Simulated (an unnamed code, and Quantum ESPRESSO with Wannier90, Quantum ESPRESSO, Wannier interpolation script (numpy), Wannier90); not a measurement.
**MnV: Hall conductivities by two programs**

The same cell of MnV goes through two programs. Which numbers are robust?

Calculated with the unnamed code, and Quantum ESPRESSO with Wannier90; PBE, plane waves, spinors with spin–orbit coupling; Wannier interpolation.

This is a report of a sequence of runs, with most program output left out.

**1. Starting point**

The structure is orthorhombic, space group Cmmm (No. 65). Conventional cell: a = 2.878 Å, b = 4.167 Å, c = 3.969 Å, α = 90.00°, β = 90.00°, γ = 90.00°. Nearest to Mn lie 4 V at 2.45 Å and 4 Mn at 2.53 Å. V has 4 Mn at 2.45 Å and 4 V at 2.53 Å nearest. Farther neighbours are not listed.

The cell is taken from the Materials Project. The cell comes from a database of computed structures and need not be a phase that has been made.

**2. SCF on spinors, the unnamed code**

Without spin–orbit coupling the anomalous Hall conductivity of a collinear magnet vanishes, so the run uses two-component states. It also sets the energy scale for the windows of the Wannier step. With the coupling on, the direction of the moments lowers the symmetry and decides which components may be finite. A path through the zone is solved too, as a test for the model.

Starting order: parallel moments, majority spin along (0.00, 0.00, 1.00).

Input file input.yaml:

```yaml
crystal:
  lattice:
    - [1.439118, -2.083578, 0.0]
    - [1.439118, 2.083578, 0.0]
    - [0.0, 0.0, 3.969126]
  atoms:
    - { symbol: Mn, position: [0.0, 0.0, 0.0], spin: 3.5, spin_axis: [0.0, 0.0, 1.0] }
    - { symbol: V, position: [0.5, 0.5, 0.5] }
kpoints:
  mp_grid: { grid: [9, 9, 5] }
  band_path:
    path:
      - [0.0, 0.0, 0.0]
      - [-0.5, 0.5, 0.0]
      - [-0.369265077, 0.630734923, 0.0]
      - [0.369265077, 0.369265077, 0.0]
      - [0.0, 0.0, 0.0]
      - [0.0, 0.0, 0.5]
    npoints: 15
scf:
  occupations: { method: fermi_dirac, width: 0.05 }
  n_extra_bands: 26
  max_iter: 120
hamiltonian:
  xc: pbe
  pseudopotentials: { kind: nc_fr }
magnetization:
  noncollinear: true
  spin_orbit: true
basis:
  ecutwfc: 1040.0
output:
  write_bands: true
  eigenvalues: true
checkpoint:
  write: ck
```

Run with:

```bash
dft run input.yaml --threads 2 --pin off --max-ram 6144MiB --backend cpu --events-out ev --progress --plain --runs-dir out
```

Elapsed: 97 s, on 2 threads of Arm Neoverse V2, shared host; peak memory 0.68 GiB; 3.2 min of CPU time.

Read from the output:

| Quantity | Value |
| --- | --- |
| Fermi energy | 18.91 eV |
| magnetization | 0.09043 μB |

The largest moment ends at 0.15 μB, far under the largest typed one.

The cutoff lies under the one recommended for these potentials, to save time; total energies need not be converged at it.

**3. Overlaps and projections**

The dense sums are done on a tight-binding model made from this coarse mesh. The frozen window covers the Fermi energy, where the model has to be best; the outer window reaches high to give the trial orbitals states to project on.

Trial orbitals: Mn 4s, Mn 4p, Mn 3d, V 4s, V 4p and V 3d (36 spinor functions). The windows are counted from the Fermi energy of the run before: outer to 47.7 eV above it, frozen to 3.0 eV.

input.yaml, the sections that differ from step 2:

```yaml
kpoints:
  mp_grid: { grid: [9, 9, 5] }
checkpoint:
  read: ck
  post_process_only: true
output:
  wannier:
    kmesh: [6, 6, 4]
    projections:
      - { species: Mn, l: s, shell: 4 }
      - { species: Mn, l: p, shell: 4 }
      - { species: Mn, l: d, shell: 3 }
      - { species: V, l: s, shell: 4 }
      - { species: V, l: p, shell: 4 }
      - { species: V, l: d, shell: 3 }
    seedname: w
    disentanglement:
      window: [11.04, 66.63]
      frozen_window: [11.04, 21.91]
      conv_tol: 1.0e-07
      mix: 0.5
    minimise: true
    conv_tol: 1.0e-05
    max_iter: 1500
    write_tb: true
    ahc: { kmesh: [18, 18, 12], sigma_tolerance_s_per_cm: 50.0 }
# crystal, scf, hamiltonian, magnetization, basis: as in step 2
```

Wall time 3.6 min (2 threads); peak memory 1.8 GiB; 7.1 min of CPU time.

Read from the output:

* gauge-invariant spread: 23.56 Å²
* total spread: 28.73 Å²
* line searches of the spread: 40
* subspace iterations: 110
* mean miss of frozen states between mesh points: 0.003284 eV

The run warns that some states missed the solver's threshold; the test on the path below shows whether that reached the model.

**4. Interpolation on dense meshes**

Now the model is summed over the zone. Several meshes show the convergence; the finer ones use the symmetry of the state to skip equivalent points.

A script picks the subspace from the projections, lowers the spread by a short descent, and takes spin and orbital operators from the orthonormalised projections. Pairs of states closer than 0.02 eV are damped in the spin and orbital sums (the key broadening serves the optics alone). Meshes are rounded to multiples of the Wannier mesh, and the results are averaged over the point group, which imposes its zeros and equalities. The tops of the windows are set anew from the energies on the Wannier mesh. Vectors are given as (σ_yz, σ_zx, σ_xy). The axis is that of the majority spin, which the programs print as a positive magnetization (up less down electrons); the magnetic moment of electrons points against their spin, so papers that count along it give the other sign.

Input file berry.in:

```
seed = w
model = projections
fermi_energy = 18.90632
temperature = 300
threads = 2
electrons = 12
moments = 0.000 -0.000 0.152  0.000 0.000 -0.059
meshes = 18 18 12  36 36 24  54 54 36
reduce_mesh = true
outer_window = 11.04 65.54
frozen_window = 11.04 21.91
subspace_iterations = 15
spread_steps = 150
start = atomic
broadening = 0.1
plane = -0.5 -0.5 -0.0  1 0 0  0 1 0
plane_points = 61
node_window = 0.2
node_mesh = 14
tight_binding_limit = true
bands_file = bands.tsv
path = 0 0 0  -0.5 0.5 0  -0.36926508 0.63073492 0  0.36926508 0.36926508 0  0 0 0  0 0 0.5
check_window = 1.5
```

Run with:

```bash
python berry.py berry.in
```

Wall time 75 s (2 threads); peak memory 0.72 GiB.

The model follows the run's bands within 1.5 eV of the Fermi energy to 11 meV r.m.s. and 100 meV at worst, inside the 50 and 400 meV that were set as limits.

On the meshes from coarse to fine the Hall conductivity along the spin axis at 300 K reads 148, 26 and -3 S/cm. The value is small, and the last step changes it by about 29.

On the meshes from coarse to fine the spin Hall component z:xy at 300 K reads -176, -115 and -117 (hbar/e) S/cm. The last step changes it by about 2 %.

T = 300 K, mesh [54, 54, 36]. The anomalous Hall conductivity, xy by shift of the Fermi energy, zero at the neutral filling:

| shift of the Fermi energy (eV) | anomalous Hall conductivity, xy (S/cm) |
| --- | --- |
| -1.50 | -238 |
| -1.35 | 130 |
| -1.20 | 26.6 |
| -1.05 | -84 |
| -0.95 | -43.8 |
| -0.80 | 16.3 |
| -0.65 | -30.6 |
| -0.50 | 175 |
| -0.35 | 56.3 |
| -0.20 | 63.6 |
| -0.05 | -36.2 |
| 0.00 | -3.4 |
| 0.05 | -18.3 |
| 0.20 | -86.8 |
| 0.35 | -134 |
| 0.50 | -207 |
| 0.65 | 109 |
| 0.80 | 12.7 |
| 0.95 | 4.1 |
| 1.05 | 7.8 |
| 1.20 | -151 |
| 1.35 | -102 |
| 1.50 | -37.4 |

T = 300 K, mesh [54, 54, 36]. The spin Hall conductivity, z:xy by shift of the Fermi energy, zero at the neutral filling:

shift of the Fermi energy (eV), spin Hall conductivity, z:xy ((hbar/e) S/cm) and a bar from the least value:
```
    -1.50       -343 
    -1.40       -215 ########
    -1.35       -226 ########
    -1.25       -272 #####
    -1.20       -277 ####
    -1.10       -253 ######
    -1.00       -185 ##########
    -0.95       -143 #############
    -0.85        -98 ################
    -0.75        -92 #################
    -0.70        -71 ##################
    -0.60       -113 ###############
    -0.55       -196 ##########
    -0.45       -243 #######
    -0.35       -250 ######
    -0.30       -264 #####
    -0.20       -299 ###
    -0.10       -152 #############
    -0.05       -119 ###############
     0.00       -117 ###############
     0.05       -114 ###############
     0.10       -102 ################
     0.20        -88 #################
     0.30       -114 ###############
     0.35       -144 #############
     0.45        -67 ##################
     0.55         -6 ######################
     0.60        -25 #####################
     0.70        -86 #################
     0.75        -98 ################
     0.85        -65 ##################
     0.95        -36 ####################
     1.00        -34 ####################
     1.10        -36 ####################
     1.20        -84 #################
     1.25        -91 #################
     1.35         35 #########################
     1.40         71 ###########################
     1.50        111 ##############################
```

**5. The state with spin–orbit coupling, Quantum ESPRESSO**

The second program starts from the same cell and the same pattern of moments (typed as fractions of the valence charge, somewhat larger).

Starting order: parallel moments, majority spin along (0.00, 0.00, 1.00).

Input file scf.in:

```
&control
  calculation = 'scf', prefix = 'w', outdir = './tmp', pseudo_dir = './pseudo'
/
&system
  ibrav = 0, nat = 2, ntyp = 2
  ecutwfc = 82
  occupations = 'smearing', smearing = 'fd', degauss = 0.003675
  nbnd = 55
  noncolin = .true., lspinorb = .true.
  starting_magnetization(1) = 0.350, angle1(1) = 0.0000, angle2(1) = 0.0000
/
&electrons
  conv_thr = 1e-09, mixing_beta = 0.4, mixing_mode = 'plain', electron_maxstep = 100
/
CELL_PARAMETERS angstrom
 1.43911800 -2.08357800 0.00000000
 1.43911800 2.08357800 0.00000000
 0.00000000 0.00000000 3.96912600
ATOMIC_SPECIES
 Mn 1.0 Mn.upf
 V 1.0 V.upf
ATOMIC_POSITIONS crystal
 Mn 0.00000000 0.00000000 0.00000000
 V 0.50000000 0.50000000 0.50000000
K_POINTS automatic
 9 9 5 0 0 0
```

Run with:

```bash
OMP_NUM_THREADS=1 mpirun -n 2 pw.x -nk 2 -in scf.in > scf.out
```

Numbers from this step:

```
Fermi energy           : 18.91 eV
magnetization          : 0, 0, 0.09 μB
absolute magnetization : 0.24 μB
```

The largest moment ends at 0.16 μB, far under the largest typed one.

**6. Non-self-consistent run**

This interface needs every point of a uniform mesh, without symmetry, and many empty states for the outer window.

Input file nscf.in:

```
&control
  calculation = 'nscf', prefix = 'w', outdir = './tmp', pseudo_dir = './pseudo', verbosity = 'low'
/
&system
  ibrav = 0, nat = 2, ntyp = 2
  ecutwfc = 82
  occupations = 'smearing', smearing = 'fd', degauss = 0.003675
  nbnd = 90
  noncolin = .true., lspinorb = .true.
  starting_magnetization(1) = 0.350, angle1(1) = 0.0000, angle2(1) = 0.0000
  nosym = .true., noinv = .true.
/
&electrons
  conv_thr = 1e-09, mixing_beta = 0.4, mixing_mode = 'plain', electron_maxstep = 100, diago_full_acc = .true.
/
CELL_PARAMETERS angstrom
 1.43911800 -2.08357800 0.00000000
 1.43911800 2.08357800 0.00000000
 0.00000000 0.00000000 3.96912600
ATOMIC_SPECIES
 Mn 1.0 Mn.upf
 V 1.0 V.upf
ATOMIC_POSITIONS crystal
 Mn 0.00000000 0.00000000 0.00000000
 V 0.50000000 0.50000000 0.50000000
K_POINTS crystal
144
 0.0000000000 0.0000000000 0.0000000000 0.00694444
 0.0000000000 0.0000000000 0.2500000000 0.00694444
 0.0000000000 0.0000000000 0.5000000000 0.00694444
 ... (the rest of the uniform mesh)
```

Run with:

```bash
OMP_NUM_THREADS=1 mpirun -n 2 pw.x -nk 2 -in nscf.in > nscf.out
```

Hardware: 2 MPI ranks.

**7. Overlaps, projections and spin matrices**

Overlaps between neighbouring points give spreads and the position operator; the spin matrices serve the spin current.

Input file pw2wan.in:

```
&inputpp
  outdir = './tmp', prefix = 'w', seedname = 'w'
  write_mmn = .true., write_amn = .true., write_spn = .true., spn_formatted = .true.
/
```

Run with:

```bash
OMP_NUM_THREADS=1 mpirun -n 2 pw2wannier90.x -in pw2wan.in > pw2wannier90.out
```

**8. Wannier90**

Wannier90 first disentangles the subspace, then fixes the gauge.

Input file w.win:

```
num_wann = 36
num_bands = 74
exclude_bands = 1-16
dis_win_max = 69.12
dis_froz_max = 21.91
dis_num_iter = 200
dis_conv_tol = 1e-7
dis_mix_ratio = 0.8
num_iter = 200
conv_tol = 1e-6
conv_window = 4
num_print_cycles = 50
guiding_centres = true
spinors = true
spn_formatted = true
write_u_matrices = true
begin projections
f=0.000000,0.000000,0.000000:s;p;d
f=0.500000,0.500000,0.500000:s;p;d
end projections
begin unit_cell_cart
ang
 1.43911800 -2.08357800 0.00000000
 1.43911800 2.08357800 0.00000000
 0.00000000 0.00000000 3.96912600
end unit_cell_cart
begin atoms_frac
Mn 0.00000000 0.00000000 0.00000000
V 0.50000000 0.50000000 0.50000000
end atoms_frac
mp_grid = 6 6 4
begin kpoints
 0.0000000000 0.0000000000 0.0000000000
 0.0000000000 0.0000000000 0.2500000000
 0.0000000000 0.0000000000 0.5000000000
 ... (the rest of the uniform mesh)
end kpoints
```

Run with:

```bash
OMP_NUM_THREADS=1 mpirun -n 2 wannier90.x w > wannier90.out
```

Numbers from this step:

```yaml
gauge_invariant_spread: 22.77 Å²
diagonal_spread: 0.01216 Å²
off_diagonal_spread: 4.894 Å²
total_spread: 27.67 Å²
```

Interpolated by postw90 (geninterp) along a path through the zone, the model misses the run's bands near the Fermi energy by 6.8 meV r.m.s. (48 meV at most).

**9. Berry-phase sums**

The same sums are made on Wannier90's model.

A script takes Wannier90's subspace and gauge as they are, with no iterations of its own, and reads the exact spin matrices. Pairs of states closer than 0.02 eV are damped in the spin and orbital sums (the key broadening serves the optics alone). Meshes are rounded to multiples of the Wannier mesh, and the results are averaged over the point group, which imposes its zeros and equalities. Vectors are given as (σ_yz, σ_zx, σ_xy). The axis is that of the majority spin, which the programs print as a positive magnetization (up less down electrons); the magnetic moment of electrons points against their spin, so papers that count along it give the other sign.

Input file berry.in:

```
seed = w
model = wannier90
reduce_mesh = true
fermi_energy = 18.90669
temperature = 300
threads = 2
electrons = 12
moments = 0.000 0.000 0.160  0.000 -0.000 -0.060
meshes = 18 18 12  36 36 24  54 54 36
outer_window = 10.99 69.12
frozen_window = 10.99 21.91
broadening = 0.1
plane = -0.0 -0.5 -0.5  0 1 0  0 0 1
plane_points = 61
node_window = 0.2
node_mesh = 14
```

Run with:

```bash
python berry.py berry.in
```

The job ended after 60 s (2 threads; peak memory 0.6 GiB; 1.7 min of CPU time).

The model follows the run's bands within 1.5 eV of the Fermi energy to 6.8 meV r.m.s. and 48 meV at worst, inside the 50 and 400 meV that were set as limits.

On the meshes from coarse to fine the Hall conductivity along the spin axis at 300 K reads 97, 13 and -6 S/cm. The value is small, and the last step changes it by about 19.

On the meshes from coarse to fine the spin Hall component z:xy at 300 K reads -167, -109 and -118 (hbar/e) S/cm. The last step changes it by about 8 %.

**10. Side by side**

Potentials: norm-conserving in the unnamed code, norm-conserving in Quantum ESPRESSO (the same PseudoDojo files). Cutoffs 1040 and 1115.7 eV, self-consistent meshes 9×9×5 and 9×9×5, smearing 0.05 and 0.05 eV.

| quantity | unnamed code | Quantum ESPRESSO |
| --- | --- | --- |
| Hall conductivity along the spin axis (S/cm) | -3 | -6 |
| spin Hall conductivity ((hbar/e) S/cm) | -117 | -118 |
| miss along the path near the Fermi energy, r.m.s. (eV) | 0.01112 | 0.0068 |

The runs together. The anomalous Hall conductivity by shift of the Fermi energy, zero at the neutral filling:

| shift of the Fermi energy (eV) | unnamed code (S/cm) | Quantum ESPRESSO (S/cm) |
| --- | --- | --- |
| -1.50 | -238 | -188 |
| -1.35 | 130 | 129 |
| -1.20 | 26.6 | 63.6 |
| -1.05 | -84 | -126 |
| -0.95 | -43.8 | -158 |
| -0.80 | 16.3 | -32.2 |
| -0.65 | -30.6 | -70.1 |
| -0.50 | 175 | 31.6 |
| -0.35 | 56.3 | -122 |
| -0.20 | 63.6 | -29.1 |
| -0.05 | -36.2 | -41.3 |
| 0.00 | -3.4 | -6.4 |
| 0.05 | -18.3 | -23 |
| 0.20 | -86.8 | -89.6 |
| 0.35 | -134 | -90.5 |
| 0.50 | -207 | -65.6 |
| 0.65 | 109 | 94.9 |
| 0.80 | 12.7 | 45.5 |
| 0.95 | 4.1 | 4.9 |
| 1.05 | 7.8 | 12 |
| 1.20 | -151 | -154 |
| 1.35 | -102 | -94.7 |
| 1.50 | -37.4 | -70.5 |

**11. Summary of results**

```json
{"Hall conductivity along the spin axis, the unnamed code": "-3 S/cm", "Hall conductivity along the spin axis, Quantum ESPRESSO": "-6 S/cm", "spin Hall conductivity, the unnamed code": "-117 (hbar/e) S/cm", "spin Hall conductivity, Quantum ESPRESSO": "-118 (hbar/e) S/cm"}
```

What this shows: At the Fermi energy the Hall values are small in both programs, -3 and -6. The spin Hall conductivities, -117 and -118, differ by 0.85 % of the larger, which lies inside the last mesh step of the sums (8.9), so no difference between the programs is shown. In doubt for the unnamed code: the Hall value (not converged in the mesh; on the coarsest mesh the averaging over the point group removed a part that isn't small against it). A shift of the Fermi energy by ±0.1 eV moves the largest component of the unnamed-code model between -138 and -3.4 S/cm, so doping, disorder or another functional can change it much. In doubt for Quantum ESPRESSO: the Hall value (the coarsest mesh lies far off, so two meshes alone agree; on the coarsest mesh the averaging over the point group removed a part that isn't small against it). Over the scan the two curves (xy) lie furthest apart at a shift of 0.55 eV (-208 against 13.1), which is 72 % of the larger curve's peak. Both models are summed by one script on like meshes, so this tests the states and the Wannier functions, not the sum. The spin operators differ too: projected for the unnamed code, exact for Quantum ESPRESSO. postw90, at 0 K, on coarse meshes and at the typed Fermi energy, gives a Hall vector of (-3, 1, 29) S/cm on 14×14×8; sums at 0 K on such meshes scatter, so these are rough checks. The self-consistent runs give net moments of 0.09 and 0.09 μB a cell. In the results only the spin Hall component with the spin along the moments is given; where spin–orbit splittings are small, it also hangs on the damping of close pairs (0.02 eV here). Only the intrinsic part is computed; wherever there are carriers, scattering adds side-jump and skew parts of either sign. The moments ended far under the typed ones, so the state and its Hall response may hang strongly on the settings. The cell comes from a database of computed structures and need not be a phase that has been made.

[Logs and program files are shortened in this print: banners, set-up blocks, solver, clock and traceback lines can be left out without a mark of their own.]

[Logs are printed without paths, hosts, clocks, repeated set-up lines and the standing remarks that a program may print on its own settings, such as how far it seeks lower states.]

[Hosts, paths, dates, database ids (printed as entryN), source tags and the programs' standing remarks are cut or masked in the printed files.]

[Where a cell is said to come from a database of computed structures, the database is the Materials Project.]

[Lattice constants of own cells that a recipe calls measured were typed without a cited source.]

[This study's Quantum ESPRESSO runs used version 7.5.]
